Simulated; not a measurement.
# Charge state −1 of Li_Al in Al2O3 (R-3c), part 2 of 2

Aim: the structure, spin and electronic states of Li_Al in Al2O3 (R-3c) with charge −1. The model is a cell of 80 host atoms with 1 Al taken out and 1 Li put in.

Plane-wave PAW DFT, PBEsol; relaxation and single points of a defect supercell at fixed charge in a uniform background.

So far: Starting point; Relaxing the atoms, PBEsol.

## Step 3: Single point

Level of this step: plane-wave PAW DFT, PBEsol; single point of a charged defect supercell on the structure relaxed with PBEsol; PAW set soft_1.

Defect states can disperse in a cell of this size, so the energy is taken again at a 2×2×2 shifted mesh, on the relaxed structure. This run also reports how far each state near the gap is spread, and the spin density at the nuclei.

The sampling is now a 2×2×2 shifted mesh.

qm1_M1.point/input.yaml reads:

```yaml
crystal:
  checkpoint: "../qm1_M1.relax.run"
  host: checkpoint
total_charge: -1
basis:
  ecutwfc: 420
  xc_grid: 2
hamiltonian:
  xc: pbesol
  pseudopotentials: { kind: paw, paw: { folder: soft_1 }, xc_functional: pbe }
kpoints:
  mp_grid: { grid: [2, 2, 2], shift: [0.5, 0.5, 0.5] }
magnetization:
  spin_polarized: true
  initial_magnetization: 1
  spin_locking: { lock_magnetization: hard }
scf:
  occupations: { method: fermi_dirac, width: 0.01 }
  max_iter: 60
output:
  forces: true
  eigenvalues: true
  charged_corrections:
    epsilon: [3.29, 3.29, 3.26]
    static_epsilon: [9.66, 9.66, 11.75]
    defect_position: [0.426023, 0.426023, 0.426023]
  eigenstates: { localisation: true }
  populations: true
  efg: {}
checkpoint:
  read: "../qm1_M1.relax.run"
  write: "../qm1_M1.point.run"
  compress: false
  write_wavefunctions: false
  write_every: 100000
```

Command:

```sh
$ dft run input.yaml --threads 4 --pin off --max-ram 7536MiB --backend cpu --events-out ev --progress --plain --runs-dir out
```

Numbers of over 12 decimals in the logs are rounded to 6 here.

Output:

```text
[...]
crystal.checkpoint: the structure is that of <dir>, a `relax` run, at its step 7: its result, under pbesol at a charge of -1 e; 80 atoms read, 0 with a starting moment; crystal.structure_sha256 for this input is
[...]
Crystal: 80 atoms, lattice volume = 684.717 Å³
Basis set: ecut = 420 eV, 13355 PW (Γ), exchange–correlation on 144×144×144 points (8 copies of the dense FFT grid, shifted against one another)
Bands: 273, of which v1, the nominal top of the filled ones, is band 193 counted from 1 (192 counted from 0)
Symmetry: 1 space group operations
[...]
k-points: 4 of 8 (time reversal used)
[...]
Stability of the state it starts from, as read at its close in the collinear treatment: not read negative (Ritz values of 1 − χ₀K, real part plus size of imaginary part, from 1.1 to 1.2, by its mixing steps under no symmetry); [...]
Starting moments: Σ|m| = 1 μB on 80 of 80 sites; this step starts from the density that it was given
[...]
iter 1 solved again at ethr=1.05e-6 eV; its pass at ethr=3.10e-3 eV (dr2=4.05e-3 eV) is discarded
[...]
SCF iter  13: F=-43494.873307 eV  HF=-43494.873307 eV  |F-HF|=9.17e-10  |Δ(HF+E_count)|=  9.90e-10  Δρ=3.44e-7 (↑9.05e-8 ↓3.44e-7)  dr2=1.23e-9  dr2_m=1.38e-10  M=1.000 μB ∫|m|=1.073 μB  ethr=3.60e-12  ⟨swp⟩=2.0  Hψ=3400  notcnv=0
SCF 1 converged in 13 iterations: F = -43494.873307 eV  dr2 = 1.23e-9
[...]
SCF converged after 13 iterations
[...]
Magnetization: 1.0000 μB (193.0000 up, 192.0000 down)
Absolute magnetization: 1.0729 μB (∫|ρ↑−ρ↓|, with the PAW one-centre terms)
[...]
Per-site moments (μB) at R_I (Å): [(-0.000699473, 0.783815), (0.00111491, 0.796936), (-0.000107031, 0.767391), [... 77 left out ...]
Free energy (F): -43494.873307 eV
[...]
Internal energy: -43494.870724 eV  (E = F + TS)
E sigma→0 (E₀):  -43494.872016 eV
Entropy (-TS):   -0.002583 eV (-0.032 meV/atom)
Fermi energy:    7.558860 (↑ 10.589063, ↓ 7.558860) eV
[...]
--- Forces (eV/Å), atoms counted from 1 ---
  atom   1  Al    -0.00047035     0.00123941     0.00848410
  atom   2  Li    -0.00063672     0.00018279     0.00060097
  [... 15 atoms left out ...]
  atom  18  O      0.01157742    -0.00322946     0.00958430
  [... 1 atom left out ...]
  atom  20  O     -0.00619371     0.01076077     0.00347739
  [... 4 atoms left out ...]
  atom  25  O     -0.00853456    -0.00911611     0.01016100
  atom  26  O      0.01414300    -0.00021117     0.00543220
  [... 20 atoms left out ...]
  atom  47  O     -0.00359781     0.01077280     0.01050969
  [... 1 atom left out ...]
  atom  49  O     -0.00636461    -0.01307737     0.00566439
  [... 3 atoms left out ...]
  atom  53  Al    -0.03723368     0.02447139     0.01758330
  [... 9 atoms left out ...]
  atom  63  Al    -0.00383529    -0.04708620     0.01984964
  [... 17 atoms left out ...]
  max |Σ_I F_I| component: 3.04e-6 eV/Å
--- PAW observables at the nuclei: V_zz in 10²¹ V/m², potentials from the cell's mean, atoms counted from 1 ---
  atom   1  Al V_zz =    +0.213157   η = 0.0070   by run symmetry: allowed
            electrostatic potential = -1231.539539 V   contact ρ = 10081.549505 e/Å³   contact ρ_s (e/Å³): all electrons -0.040096, valence -0.040631
  atom   2  Li V_zz =    +0.056052   η = 0.0104   by run symmetry: allowed
[...]
atom  18  O  V_zz =    -2.599976   η = 0.8793   by run symmetry: allowed
[...]
atom  20  O  V_zz =    -2.488154   η = 0.9332   by run symmetry: allowed
[...]
atom  25  O  V_zz =    -2.582806   η = 0.8835   by run symmetry: allowed
[...]
atom  26  O  V_zz =    -2.493852   η = 0.9167   by run symmetry: allowed
[...]
atom  47  O  V_zz =    -2.591735   η = 0.8809   by run symmetry: allowed
[...]
atom  49  O  V_zz =    -2.497888   η = 0.9212   by run symmetry: allowed
[...]
atom  53  Al V_zz =    +0.636187   η = 0.5318   by run symmetry: allowed
[...]
atom  63  Al V_zz =    +0.633913   η = 0.5346   by run symmetry: allowed
[...]
F Makov-Payne    = n/a  (the rows are of the electrons' constant alone; dft place-levels tells what screens the charge)
[...]
--- Band table (eV; the first three rows and the last of 8) ---
[...]
[... further k-points left out ...]
--- Löwdin populations: 80 sites ---
  site symbol       q [e]    m [muB]
     0     Al      1.7863    -0.0045
     1     Li      2.1673    -0.0026
  [... 15 atoms left out ...]
    17      O      6.7873     0.1031
  [... 1 atom left out ...]
    19      O      6.8067     0.1109
  [... 4 atoms left out ...]
    24      O      6.7868     0.1040
    25      O      6.8057     0.1127
  [... 20 atoms left out ...]
    46      O      6.7870     0.1036
  [... 1 atom left out ...]
    48      O      6.8063     0.1116
  [... 3 atoms left out ...]
    52     Al      1.7705    -0.0040
  [... 9 atoms left out ...]
    62     Al      1.7705    -0.0040
  [... 17 atoms left out ...]
  spilling = 0.007978 (of n_electrons = 385.000000)
```

Wall time 3.1 min (4 threads of Arm Neoverse V1, shared host); peak memory 4 GiB.

Reading the cycles: dr2 is the Hartree energy of the density residual (eV), the measure of convergence; HF is the Harris–Foulkes estimate of the energy, which meets the free energy F at convergence.

Under PBEsol at a 2×2×2 shifted mesh the largest force component on this structure is 0.05 eV/Å.

From eigenstates.tsv, first k-point; energies on the run's zero. The participation number counts the atoms that a state is spread over, of 80; bands count from 0.

| spin | band | energy (eV) | occupation | participation | largest share on | share |
| --- | --- | --- | --- | --- | --- | --- |
| down | 186 | 7.152 | 1.00 | 24.3 | O20 | 0.09 |
| down | 187 | 7.183 | 1.00 | 42.1 | O6 | 0.05 |
| down | 188 | 7.406 | 1.00 | 12.0 | O18 | 0.16 |
| down | 189 | 7.434 | 1.00 | 23.0 | O18 | 0.08 |
| down | 190 | 7.453 | 1.00 | 12.5 | O25 | 0.15 |
| down | 191 | 7.538 | 0.89 | 14.2 | O20 | 0.13 |
| down | 192 | 7.609 | 0.01 | 16.2 | O26 | 0.10 |
| down | 193 | 13.756 | 0.00 | 78.2 | O37 | 0.01 |
| down | 194 | 15.223 | 0.00 | 77.9 | O15 | 0.02 |
| down | 195 | 16.229 | 0.00 | 65.4 | Al12 | 0.02 |
| down | 196 | 16.405 | 0.00 | 57.5 | O16 | 0.03 |
| up | 187 | 7.131 | 1.00 | 41.3 | O6 | 0.05 |
| up | 188 | 7.275 | 1.00 | 14.4 | O25 | 0.14 |
| up | 189 | 7.285 | 1.00 | 18.0 | O18 | 0.11 |
| up | 190 | 7.315 | 1.00 | 32.0 | O49 | 0.06 |
| up | 191 | 7.389 | 1.00 | 25.7 | O26 | 0.09 |
| up | 192 | 7.427 | 1.00 | 20.6 | O18 | 0.09 |
| up | 193 | 13.745 | 0.00 | 78.3 | O37 | 0.01 |
| up | 194 | 15.211 | 0.00 | 78.0 | O15 | 0.02 |
| up | 195 | 16.222 | 0.00 | 65.5 | Al12 | 0.02 |
| up | 196 | 16.399 | 0.00 | 57.8 | O16 | 0.03 |
| up | 197 | 16.461 | 0.00 | 73.4 | Al51 | 0.02 |

Valence electrons by atom (Löwdin), nearest atoms first, with the excess over far atoms of the same element, which can also hold differences between inequivalent host sites (the log counts sites from 0):

| atom | distance from the centre (Å) | electrons | excess |
| --- | --- | --- | --- |
| Li2 | 0.11 | 2.167 | - |
| O49 | 1.97 | 6.806 | 0.032 |
| O26 | 1.98 | 6.806 | 0.031 |
| O20 | 1.98 | 6.807 | 0.032 |
| O47 | 2.07 | 6.787 | 0.012 |
| O18 | 2.07 | 6.787 | 0.013 |
| O25 | 2.08 | 6.787 | 0.012 |
| Al1 | 2.55 | 1.786 | 0.032 |

The largest moments in the atoms' spheres: O26 0.09, O49 0.09, O20 0.09, O25 0.08, O47 0.08, O18 0.08 μB.

Isotropic hyperfine couplings from the contact spin densities (Fermi contact term with core polarisation, no dipolar part), the largest:

| atom | isotope | distance from the centre (Å) | contact spin density (e/Å³) | A (MHz) |
| --- | --- | --- | --- | --- |
| Al63 | 27Al | 2.73 | -0.0425 | -7.3 |
| Al33 | 27Al | 2.73 | -0.0422 | -7.3 |
| Al53 | 27Al | 2.72 | -0.0422 | -7.3 |
| Al71 | 27Al | 5.76 | -0.0413 | -7.1 |
| Al1 | 27Al | 2.55 | -0.0401 | -6.9 |
| Al64 | 27Al | 3.50 | -0.0285 | -4.9 |
| Al54 | 27Al | 3.49 | -0.0283 | -4.9 |
| Al34 | 27Al | 3.51 | -0.0281 | -4.9 |
| O26 | 17O | 1.98 | 0.0512 | -4.6 |
| O49 | 17O | 1.97 | 0.0508 | -4.6 |

From the caveats of place-levels on the PBEsol run of this state at a 2×2×2 shifted mesh, each cut to its opening words:

- charge −1 (1 μB): it parts from the run at its places by a charge that spreads by about 2.6 Å along one vector (1.4 Å or more is wide), by its potential at epsilon [3.29, 3.29, [...]

## Step 4: Results

* charge: −1
* total moment: 1.00 μB, locked in the input
* energy gained in the first finished relaxation of this state as set up: 2.75 eV, from the randomly displaced start
* largest displacement from the ideal sites: 0.12 Å
* neighbours of Li2: O 1.93, O 1.93, O 1.93, O 2.15, O 2.15, O 2.15 Å
* correction by place-levels, image charge and alignment (PBEsol): 0.42 eV
* move of Li2 off its site: 0.11 Å
* states at the filling edge: filled in part
* largest moment in an atom's sphere: 0.09 μB on O26; 5 others come within a tenth of that

At charge −1 the cell relaxes by 2.75 eV from its start (a figure that depends in part on that start) in its first finished relaxation; after the last one (PBEsol) atoms stand up to 0.12 Å from the ideal sites. place-levels (PBEsol) holds charge −1 at 1 μB, and puts (0/−1) at 0.38 eV and (−1/−2) at 0.93 eV above the valence top, with a gap of 6.04 eV. The energy fell by 2.746 eV from the randomly displaced start; against the sites as typed, O26 ends farthest off, by 0.12 Å, once the mean shift is taken out. Against a neutral run at the same places, place-levels reads the difference in charge as wide (2.61 Å where it is widest against the cell, wide from 1.36 Å); the carrier so read can be that of either run. Under PBEsol at a 2×2×2 shifted mesh, some levels at the filling edge are filled in part, under a smearing of 0.01 eV. Limits: PBEsol makes the gap too small and tends to spread out bound carriers.

[Logs are printed without paths, hosts, clocks, repeated set-up lines and the standing remarks that a program may print on its own settings, such as how far it seeks lower states.]

[Hosts, paths, dates, database ids (printed as entryN), source tags and the programs' standing remarks are cut or masked in the printed files.]

[A defect's name tells the site on which it was built; relaxed atoms can leave that site.]

[For some hosts the program warned that the k-mesh of the response run may be too coarse for force constants and the static dielectric constant; such warnings are not shown here.]
